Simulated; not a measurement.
**Cost against accuracy in the optics of CdF2 (model structure)**

How far do the settings move the optical read-outs of CdF2 (model structure)? The cell was made here by substitution or stacking, whether or not such a phase is known.

Method: DFT, PBE, plane-wave PAW, default files, scalar-relativistic, independent-particle optical response without local fields.

### 1. The structure

The cell holds 3 atoms: 1 Cd and 2 F. Its edges and angles: a = 2.954 Å, b = 2.954 Å, c = 28.265 Å, α = 90.0°, β = 90.0°, γ = 60.0°. All Cl replaced by F in a single layer of CdCl2. Vacuum lies along c. The height across the vacuum is the one that the program set for its solve, not the one typed.

Structure file:

```cif
data_structure
_symmetry_space_group_name_H-M 'P 1'
_symmetry_Int_Tables_number 1
_cell_length_a 2.9539
_cell_length_b 2.9539
_cell_length_c 28.2653
_cell_angle_alpha 90.000
_cell_angle_beta 90.000
_cell_angle_gamma 60.000
_cell_volume 213.58
loop_
_atom_site_label
_atom_site_type_symbol
_atom_site_fract_x
_atom_site_fract_y
_atom_site_fract_z
_atom_site_occupancy
Cd1 Cd 0.66667 0.66667 0.33451 1
F2 F 0.00000 0.00000 0.37400 1
F3 F 0.33333 0.33333 0.29501 1
```

### 2. Relaxation

The structure was built or cut out here, so it is relaxed before any spectrum is computed.

This step: DFT, PBE, plane-wave PAW, default files, scalar-relativistic, relaxation.

File input.yaml:

```yaml
crystal:
  lattice:
    - [2.95387931, 0.0, 0.0]
    - [1.47693966, 2.55813452, 0.0]
    - [0.0, 0.0, 18.91]
  atoms:
    - { symbol: Cd, position: [0.66666667, 0.66666667, 0.5] }
    - { symbol: F, position: [0.0, 0.0, 0.55903418] }
    - { symbol: F, position: [0.33333333, 0.33333333, 0.44096582] }
  periodic: [true, true, false]
kpoints:
  mp_grid: { grid: [10, 10, 1] }
scf:
  occupations: { method: fermi_dirac, width: 0.05 }
hamiltonian:
  xc: pbe
  pseudopotentials: { kind: paw }
output:
  forces: true
  stress: true
relax:
  f_tol: 0.02
  max_steps: 50
  cell: {}
```

Run with:

```sh
dft run input.yaml --threads 4 --pin off --max-ram 8192MiB --backend cpu --events-out ev --progress --plain --runs-dir out
```

Numbers of over 12 decimals in the logs are rounded to 6 here.

The log of the run:

```text
[...]
F+E_penalty+E_count = -9871.95635408 eV   max|allowed force component| = 8.326e-5 eV/Å   (the final SCF, on the basis selected at the relaxed cell)
  cell:  # Å, volume = 309.0449 Å³
    - [3.553189, -3.472441903360472e-9, 0]
    - [1.776595, 3.077152, 0]
    - [0, 0, 28.265345]
  atoms:
    - { symbol: Cd, position: [0.666667, 0.666667, 0.334509] }
    - { symbol: F, position: [-2.4117065584867495e-18, 6.462148247273635e-19, 0.369686] }
    - { symbol: F, position: [0.333333, 0.333333, 0.299331] }
[key lines of the parts left out:]
SCF converged after 5 iterations
Free energy (F): -9871.956354 eV
Fermi energy:    -6.777886 eV
P = ½ c Tr σ = -0.0000 N/m
```

The job ended after 18 s (4 threads of Intel Xeon Platinum 8375C at 2.90GHz (Ice Lake), shared host; peak memory 0.63 GiB).

With the open boundary the program solves in a cell lengthened to 28.3 Å along the normal; volumes below are of that cell.

Step by step:

```tsv
step	energy less that of the first step (eV)	largest force component (eV/Å)	volume (Å³)
1	0.0000	3.7874	213.58
2	-1.4065	0.9998	234.90
3	-1.7834	0.2459	257.24
4	-1.8360	0.0343	273.68
5	-1.8389	0.0204	271.29
6	-1.8389	0.0073	271.38
7*	-2.0722	0.0163	271.38
8	-2.1659	0.0064	285.99
9	-2.1902	0.0169	306.26
10	-2.1932	0.0024	304.33
11*	-2.2355	0.0049	304.33
12	-2.2358	0.0085	307.50
13	-2.2353	0.0072	308.77
14*	-2.2379	0.0076	308.77
15	-2.2377	0.0001	309.04
16*	-2.2379	0.0001	309.04
```

Relaxation steps marked * repeat the geometry before them on a plane-wave basis chosen anew for their cell, so energy and pressure can jump there.

The run keeps the 12 symmetry operations that it works with, so distortions that break them were not tested.

```tsv
cell as run	before	after	change
a (Å)	2.954	3.553	+20.3 %
b (Å)	2.954	3.553	+20.3 %
```

The atoms that moved most (Å, along periodic axes as changes of fractional coordinates times the final cell, across vacuum about the mean position):

```tsv
atom	dx	dy	dz	length
F2	0.000	0.000	-0.122	0.122
F3	0.000	0.000	0.122	0.122
```

Final coordinates:

```xyz
3
Lattice="3.5532 0.0000 0.0000 1.7766 3.0772 0.0000 0.0000 0.0000 28.2653" Properties=species:S:1:pos:R:3
Cd    3.5532    2.0514    9.4550
F     0.0000    0.0000   10.4493
F     1.7766    1.0257    8.4607
```

The relaxation ends with a largest force component of 8.3e-5 eV/Å.

### 3. Spectrum

With the density converged, the vertical transitions are summed over the zone.

This step: DFT, PBE, plane-wave PAW, default files, scalar-relativistic, independent-particle optical response without local fields.

File input.yaml:

```yaml
crystal:
  lattice:
    - [3.5531894149, -3.5e-09, 0.0]
    - [1.7765947104, 3.077152296, 0.0]
    - [0.0, 0.0, 16.99]
  atoms:
    - { symbol: Cd, position: [0.6666666667, 0.6666666667, 0.5] }
    - { symbol: F, position: [0.0, 0.0, 0.5585224801] }
    - { symbol: F, position: [0.3333333333, 0.3333333333, 0.4414775199] }
kpoints:
  mp_grid: { grid: [9, 9, 1] }
scf:
  occupations: { method: fixed }
hamiltonian:
  xc: pbe
  pseudopotentials: { kind: paw }
output:
  optics:
    e_range: [0, 15]
    de: 0.05
    sigma: 0.15
    nscf_kmesh: { grid: [15, 15, 1] }
    bands: { spectra_wanted_up_to: 15 }
```

The log of the run:

```text
[...]
Crystal: 3 atoms, lattice volume = 185.764 Å³
Basis set: ecut = 420 eV, 3591 PW (Γ)
Bands: 21, of which v1, the nominal top of the filled ones, is band 17 counted from 1 (16 counted from 0)
[...]
k-points: 12 of 81
[...]
SCF 1 converged in 9 iterations: F = -9871.956495 eV  dr2 = 4.45e-13
[...]
SCF converged after 9 iterations
Free energy (F): -9871.956495 eV
[...]
Fermi energy:    -5.602698 eV
[...]
(head of the table of spectra)
# eps_inf(xx yy zz) = 1.458120 1.458120 1.367494
# eps_inf_bands = all
# eps_inf_summed_bands(xx yy zz) = 1.370236 1.370236 1.282307
# eps_inf_completed(xx yy zz) = 1.458120 1.458120 1.367494
# k_sum = mesh_cells
# eps2_relative_error = 0.0006
# eps_inf_relative_error = 0.0052
# f_sum_n_eff(xx yy zz) = 7.170508 7.170508 7.155867 of n_electrons = 34.000000
# f_sum_n_eff_momentum_only(xx yy zz) = 5.290628 5.290628 5.201180
# n_bands = 43
# n_bands_set_by = photon_energy
# valid_up_to_ev = 20.553779
# evaluated_top_ev = 123.650000
# all_electron_strengths = true
# band_completion = completed
# lanczos_steps = 9
# wanted_up_to_ev = 15.000000
# change_inside_cells = 0.0008 (estimated)
```

Wall time 12 s (4 threads); peak memory 0.96 GiB; 46 s of CPU time.

Read-outs, printed or worked out from the files:

```
static polarisability along x                         : 0.6194 Å
onset (0.5 % absorbance, or the direct gap if higher) : 4.853 eV
strongest absorbance peak                             : 9.483 eV
peak absorbance                                       : 7.472 %
least direct gap on the mesh                          : 3.871 eV
bands summed                                          : 43
spectra valid up to                                   : 20.55 eV
program's estimate of the k-sum error in Im epsilon   : 0.06 %
electrons in the f-sum                                : 7.171
```

The absorbance of the free sheet, E ∥ x or y has structure finer than the step of the table below, so its rows give means over 0.5 eV, whole bins alone (the curve runs from 0 to 15 eV). Peaks (eV: height): 9.50: 7.45, 12.25: 4.77, 13.70: 4.15.

Absorbance of the free sheet, E ∥ x or y against photon energy; means over each step:

photon energy (eV), absorbance of the free sheet, E ∥ x or y (%) and a bar:
```
      3.5       0.00 
      4.0       0.06 
      4.5       0.22 #
      5.0       1.57 #######
      5.5       2.49 ############
      6.0       2.22 ##########
      6.5       2.03 ##########
      7.0       1.94 #########
      7.5       2.66 #############
      8.0       2.60 ############
      8.5       2.81 #############
      9.0       4.11 ###################
      9.5       6.36 ##############################
     10.0       2.71 #############
     10.5       2.25 ###########
     11.0       2.16 ##########
     11.5       2.61 ############
     12.0       4.35 ####################
     12.5       4.00 ###################
     13.0       2.87 ##############
     13.5       3.93 ###################
     14.0       3.72 ##################
     14.5       4.11 ###################
```

### 4. Sum at the mesh points, 15×15×1

Without k·p interpolation the sum runs over the mesh points alone, as most programs do it; it is cheaper and noisier.

input.yaml: that of step 3 with these lines changed.

```diff
@@ -22,2 +22,3 @@
     nscf_kmesh: { grid: [15, 15, 1] }
+    kdotp_interpolation: "off"
     bands: { spectra_wanted_up_to: 15 }
```

The log of the run:

```text
[...]
Crystal: 3 atoms, lattice volume = 185.764 Å³
Basis set: ecut = 420 eV, 3591 PW (Γ)
Bands: 21, of which v1, the nominal top of the filled ones, is band 17 counted from 1 (16 counted from 0)
[...]
k-points: 12 of 81
[...]
SCF 1 converged in 9 iterations: F = -9871.956495 eV  dr2 = 4.45e-13
[...]
SCF converged after 9 iterations
Free energy (F): -9871.956495 eV
[...]
Fermi energy:    -5.602698 eV
[...]
(head of the table of spectra)
# eps_inf(xx yy zz) = 1.458246 1.458246 1.367608
# eps_inf_bands = all
# eps_inf_summed_bands(xx yy zz) = 1.370362 1.370362 1.282422
# eps_inf_completed(xx yy zz) = 1.458246 1.458246 1.367608
# k_sum = mesh_points (output.optics.kdotp_interpolation: off)
# eps_inf_relative_error = 0.0011
# f_sum_n_eff(xx yy zz) = 7.184394 7.184394 7.167862 of n_electrons = 34.000000
# f_sum_n_eff_momentum_only(xx yy zz) = 5.301749 5.301749 5.206944
# n_bands = 43
# n_bands_set_by = photon_energy
# valid_up_to_ev = 20.670923
# evaluated_top_ev = 123.200000
# all_electron_strengths = true
# band_completion = completed
# lanczos_steps = 9
# wanted_up_to_ev = 15.000000
```

Run time: 5.8 s. Hardware: 4 threads; peak memory 0.61 GiB.

Read-outs, printed or worked out from the files:

| Item | Value |
| --- | --- |
| static polarisability along x | 0.6196 Å |
| spectra valid up to | 20.67 eV |
| electrons in the f-sum | 7.184 |

The sum runs over mesh points 0.14 Å⁻¹ apart with no interpolation, so peaks are partly noise of the mesh and static values carry its error.

The absorbance of the free sheet has structure finer than the step of the table below, so its rows give means over 0.5 eV, whole bins alone (the curve runs from 0 to 15 eV). Peaks (eV: height): base run 9.50: 7.45, 12.25: 4.77, 13.70: 4.15; sum at the mesh points, 15×15×1 5.45: 2.97, 5.95: 2.94, 6.60: 3.06, 7.35: 3.42, 9.45: 7.87, 12.30: 5.05, 14.05: 4.23.

The runs together. Absorbance of the free sheet against photon energy; means over each step:

```tsv
photon energy (eV)	base run (%)	sum at the mesh points, 15×15×1 (%)
3.5	2.5e-4	1.6e-4
4.0	0.0564	0.0507
4.5	0.217	0.209
5.0	1.57	1.57
5.5	2.49	2.44
6.0	2.22	2.36
6.5	2.03	2.13
7.0	1.94	1.62
7.5	2.66	2.72
8.0	2.60	2.72
8.5	2.81	2.71
9.0	4.11	4.06
9.5	6.36	6.37
10.0	2.71	2.73
10.5	2.25	2.24
11.0	2.16	2.17
11.5	2.61	2.64
12.0	4.35	4.32
12.5	4.00	3.98
13.0	2.87	2.90
13.5	3.93	3.92
14.0	3.72	3.88
14.5	4.11	4.00
```

The static polarisability hardly moves (0.6194 to 0.6196 Å) and the least direct gap stays at 3.87 eV, in 47 % of the base run's time.

### 5. Biaxial strain, x +4.0 %, y +4.0 %

How does the response follow a deformation of the cell?

input.yaml: that of step 4 with these lines changed.

```diff
@@ -2,4 +2,4 @@
   lattice:
-    - [3.5531894149, -3.5e-09, 0.0]
-    - [1.7765947104, 3.077152296, 0.0]
+    - [3.6953169914, -3.6e-09, 0.0]
+    - [1.8476584989, 3.2002383878, 0.0]
     - [0.0, 0.0, 16.99]
@@ -10,3 +10,3 @@
 kpoints:
-  mp_grid: { grid: [9, 9, 1] }
+  mp_grid: { grid: [8, 8, 1] }
 scf:
@@ -22,3 +22,2 @@
     nscf_kmesh: { grid: [15, 15, 1] }
-    kdotp_interpolation: "off"
     bands: { spectra_wanted_up_to: 15 }
```

The log of the run:

```text
[...]
Crystal: 3 atoms, lattice volume = 200.922 Å³
Basis set: ecut = 420 eV, 3921 PW (Γ)
Bands: 21, of which v1, the nominal top of the filled ones, is band 17 counted from 1 (16 counted from 0)
[...]
k-points: 10 of 64
[...]
SCF 1 converged in 9 iterations: F = -9871.856657 eV  dr2 = 3.04e-12
[...]
SCF converged after 9 iterations
Free energy (F): -9871.856657 eV
[...]
Fermi energy:    -5.906741 eV
[...]
(head of the table of spectra)
# eps_inf(xx yy zz) = 1.471316 1.471316 1.362899
# eps_inf_bands = all
# eps_inf_summed_bands(xx yy zz) = 1.388366 1.388366 1.282090
# eps_inf_completed(xx yy zz) = 1.471316 1.471316 1.362899
# k_sum = mesh_cells
# eps2_relative_error = 0.0007
# eps_inf_relative_error = 0.0045
# f_sum_n_eff(xx yy zz) = 7.025336 7.025336 6.982706 of n_electrons = 34.000000
# f_sum_n_eff_momentum_only(xx yy zz) = 5.234967 5.234967 5.113072
# n_bands = 44
# n_bands_set_by = photon_energy
# valid_up_to_ev = 20.220496
# evaluated_top_ev = 122.900000
# all_electron_strengths = true
# band_completion = completed
# lanczos_steps = 10
# wanted_up_to_ev = 15.000000
# change_inside_cells = 0.0008 (estimated)
```

Elapsed: 11 s, on 4 threads; peak memory 0.99 GiB; 39 s of CPU time.

Read-outs, printed or worked out from the files:

| Quantity | Value |
| --- | --- |
| static polarisability along x | 0.6372 Å |
| onset (0.5 % absorbance, or the direct gap if higher) | 4.317 eV |
| strongest absorbance peak | 14.20 eV |
| peak absorbance | 7.612 % |
| least direct gap on the mesh | 3.680 eV |
| bands summed | 44 |
| spectra valid up to | 20.22 eV |
| program's estimate of the k-sum error in Im epsilon | 0.07 % |
| electrons in the f-sum | 7.025 |

The atoms keep their fractional positions in the strained cell; they aren't relaxed.

The absorbance of the free sheet has structure finer than the step of the table below, so its rows give means over 0.5 eV, whole bins alone (the curve runs from 0 to 15 eV). Peaks (eV: height): base run 9.50: 7.45, 12.25: 4.77, 13.70: 4.15; biaxial strain, x +4.0 %, y +4.0 % 8.25: 5.33, 9.20: 5.07, 11.55: 4.68, 14.20: 7.61.

The runs together. Absorbance of the free sheet against photon energy; means over each step:

```tsv
photon energy (eV)	base run (%)	biaxial strain, x +4.0 %, y +4.0 % (%)
3.0	0	0
3.5	2.5e-4	0.00858
4.0	0.0564	0.177
4.5	0.217	1.70
5.0	1.57	2.44
5.5	2.49	2.19
6.0	2.22	2.02
6.5	2.03	1.88
7.0	1.94	1.89
7.5	2.66	2.98
8.0	2.60	4.13
8.5	2.81	3.86
9.0	4.11	3.11
9.5	6.36	3.12
10.0	2.71	2.40
10.5	2.25	2.03
11.0	2.16	2.17
11.5	2.61	4.18
12.0	4.35	3.14
12.5	4.00	2.89
13.0	2.87	3.00
13.5	3.93	3.46
14.0	3.72	5.18
14.5	4.11	5.12
```

The static polarisability goes from 0.619 to 0.637 Å, the least direct gap goes from 3.87 to 3.68 eV and the onset goes from 4.85 to 4.32 eV, at about the same cost.

### 6. Another setting tried

In this try the input is made faulty on purpose, to show what that does.

File input.yaml:

```yaml
crystal:
  lattice:
    - [3.5531894149, -3.5e-09, 0.0]
    - [1.7765947104, 3.077152296, 0.0]
    - [0.0, 0.0, 16.99]
  atoms:
    - { symbol: Cd, position: [0.6666666667, 0.6666666667, 0.5] }
    - { symbol: F, position: [0.0, 0.0, 0.5585224801] }
    - { symbol: F, position: [0.3333333333, 0.3333333333, 0.4414775199] }
kpoints:
  mp_grid: { grid: [9, 9, 1] }
scf:
  occupations: { method: fixed }
  max_iter: 60
hamiltonian:
  xc: pbe
  pseudopotentials: { kind: paw }
output:
  optics:
    e_range: [0, 15]
    de: 0.05
    sigma: 0.15
    nscf_kmesh: { grid: [1, 1, 1] }
    bands: { spectra_wanted_up_to: 15 }
    kdotp_interpolation: "off"
```

The log of the run:

```text
[...]
Crystal: 3 atoms, lattice volume = 185.764 Å³
Basis set: ecut = 420 eV, 3591 PW (Γ)
Bands: 21, of which v1, the nominal top of the filled ones, is band 17 counted from 1 (16 counted from 0)
Symmetry: 12 space group operations
[...]
k-points: 12 of 81
[...]
SCF iter   1: F=—  HF=-9871.957514 eV  |F-HF|=—  |Δ(HF+E_count)|=         —  Δρ=6.27e-4  dr2=3.86e-3  ethr=1.77e-3  ⟨swp⟩=5.2  Hψ=1098  notcnv=0  defer=18
[...]
SCF iter   9: F=-9871.956495 eV  HF=-9871.956495 eV  |F-HF|=7.28e-12  |Δ(HF+E_count)|=  4.00e-11  Δρ=2.01e-8  dr2=4.45e-13  ethr=1.00e-12  ⟨swp⟩=8.2  Hψ=1044  notcnv=0
SCF 1 converged in 9 iterations: F = -9871.956495 eV  dr2 = 4.45e-13
[...]
NSCF: frozen V_eff on 1 k-points
WARN: output.optics: on 3 of the rows wanted, those up to 15.000 eV, the energy-loss function is not bounded in the bands left out, and is left empty along some axis. In full: what the bands over the 43 summed would add to eps1, eps2 and the energy-loss function is held between a lower and an upper bound (12 Lanczos steps). eps1, eps2 and their loss function (loss_summed_bands) are given on every row as the summed ba [...]
SCF converged after 9 iterations
Free energy (F): -9871.956495 eV
[...]
Internal energy: -9871.956495 eV  (E = F + TS)
E sigma→0 (E₀):  -9871.956495 eV
Fermi energy:    -5.602698 eV
[...]
--- Band table (eV; the first three rows and the last of 12) ---
  k-point 0: bands = [... 13 lower, -6.7521, -6.4038, -5.6027, -5.6027, -1.7320, 1.6657, 3.0146, 3.7818]
  k-point 1: bands = [... 13 lower, -6.7232, -6.3534, -5.7620, -5.6283, -1.3930, 1.9016, 3.1999, 3.9959]
  k-point 2: bands = [... 13 lower, -6.8889, -6.2771, -6.0550, -5.6586, -0.5233, 2.5359, 3.7474, 4.6148]
  k-point 11: bands = [... 13 lower, -7.3339, -7.0559, -5.8585, -5.8585, 2.1932, 5.2799, 5.4931, 5.4931]
```

Wall time 2.1 s (4 threads); peak memory 0.46 GiB; 5.5 s of CPU time.

The run finished. A setting was moved off its sound value on purpose, so it serves as a test and not as the result.

The fault put into the input: one k-point with the interpolation off (output.optics.kdotp_interpolation = "off" and output.optics.nscf_kmesh.grid = [1, 1, 1]).

The base run's input doesn't have this fault.

The static polarisability goes from 0.619 to 1.50 Å and the least direct gap stays at 3.87 eV, in 16 % of the base run's time.

The absorbance of the free sheet has structure finer than the step of the table below, so its rows give means over 0.5 eV, whole bins alone (the curve runs from 0 to 15 eV). Peaks (eV: height): sound run 9.50: 7.45, 12.25: 4.77, 13.70: 4.15; this run 5.00: 42.5, 7.25: 24.9, 9.40: 8.52, 11.35: 5.70, 14.95: 43.9.

The runs together. Absorbance of the free sheet against photon energy; means over each step:

```tsv
photon energy (eV)	sound run (%)	this run (%)
3.5	2.5e-4	0
4.0	0.0564	0
4.5	0.217	0.267
5.0	1.57	26.7
5.5	2.49	0.773
6.0	2.22	0
6.5	2.03	0
7.0	1.94	6.35
7.5	2.66	8.30
8.0	2.60	7.6e-5
8.5	2.81	0
9.0	4.11	0.510
9.5	6.36	4.35
10.0	2.71	0.224
10.5	2.25	0.159
11.0	2.16	0.688
11.5	2.61	4.34
12.0	4.35	1.22
12.5	4.00	0.532
13.0	2.87	0.238
13.5	3.93	0.414
14.0	3.72	1.38
14.5	4.11	2.29
```

(Continued in part 2 of 2.)

[Logs are printed without paths, hosts, clocks, repeated set-up lines and the standing remarks that a program may print on its own settings, such as how far it seeks lower states.]

[Hosts, paths, dates, database ids (printed as entryN), source tags and the programs' standing remarks are cut or masked in the printed files.]
